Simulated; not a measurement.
Ta2O5 (Pmmm), computed twice by G0W0.

The structure is orthorhombic, space group Pmmm (No. 47). Conventional cell: a = 3.677 Å, b = 3.897 Å, c = 6.217 Å, α = 90.00°, β = 90.00°, γ = 90.00°. Nearest to Ta lie 6 O at 1.95 to 2.15 Å. Ta has 6 O at 1.84 to 2.00 Å nearest. Nearest to O lie 3 Ta at 2.00 to 2.15 Å. Nearest to O lie 2 Ta at 1.95 Å. O has 2 Ta at 1.84 Å nearest. O has 2 Ta at 1.95 Å nearest. Farther neighbours and most contacts between anions are not listed.

```xyz
7
Lattice="3.6770 0.0000 0.0000 0.0000 3.8970 0.0000 0.0000 0.0000 6.2170" Properties=species:S:1:pos:R:3 pbc="T T T"
Ta    1.8385    0.0000    3.1085
Ta    0.0000    0.0000    0.0000
O     0.0000    0.0000    2.0014
O     0.0000    0.0000    4.2156
O     1.8385    1.9485    3.1085
O     1.8385    0.0000    0.0000
O     0.0000    1.9485    0.0000
```

Geometry: measured cell, ions relaxed with LDA. The runs that relaxed it are not among those shown. Spin-orbit coupling is left out unless a run names it. PAW set soft_2, made with PBE.

The first (start LDA, 4×4×4 mesh, 705 empty bands, screening to 230 eV; 1 × NVIDIA H100 80GB HBM3 (shared by 6 runs) with 3 threads of AMD EPYC 7R13 (Zen 3), shared host) gave, on its mesh: starting gap 0.20 eV, G0W0 gap 1.42 eV, RPA ε∞ (mean) 7.98, 1.8 min.

The second gave: starting gap 0.20 eV, G0W0 gap 1.28 eV, RPA ε∞ (mean) 8.01, 37 s.

**Question.** What was changed in the input? Choose among start, files, mesh, bands and cutoff, frequency model or another key.

Changed: empty bands from 705 to 327 and screening cutoff (eV) from 230.0 to 138. The starting gap stayed, which rules out the functional and points to the GW step. Other changes could give like numbers; this is the one that was made.

Limits: not at the basis limit; no spin-orbit coupling; coarse k mesh.

[Paths, hosts, dates, memory and timing lines, banners, echoed tables and standing remarks are left out of the program output.]

[Logs are printed without paths, hosts, clocks, repeated set-up lines and the standing remarks that a program may print on its own settings, such as how far it seeks lower states.]

[Runs of the session that timed out or met a known fault of the program may be left out.]

[Cells called generated may have been cut or substituted from an entry of the Crystallography Open Database or the Materials Project.]

[Hosts, paths, dates, database ids (printed as entryN), source tags and the programs' standing remarks are cut or masked in the printed files.]
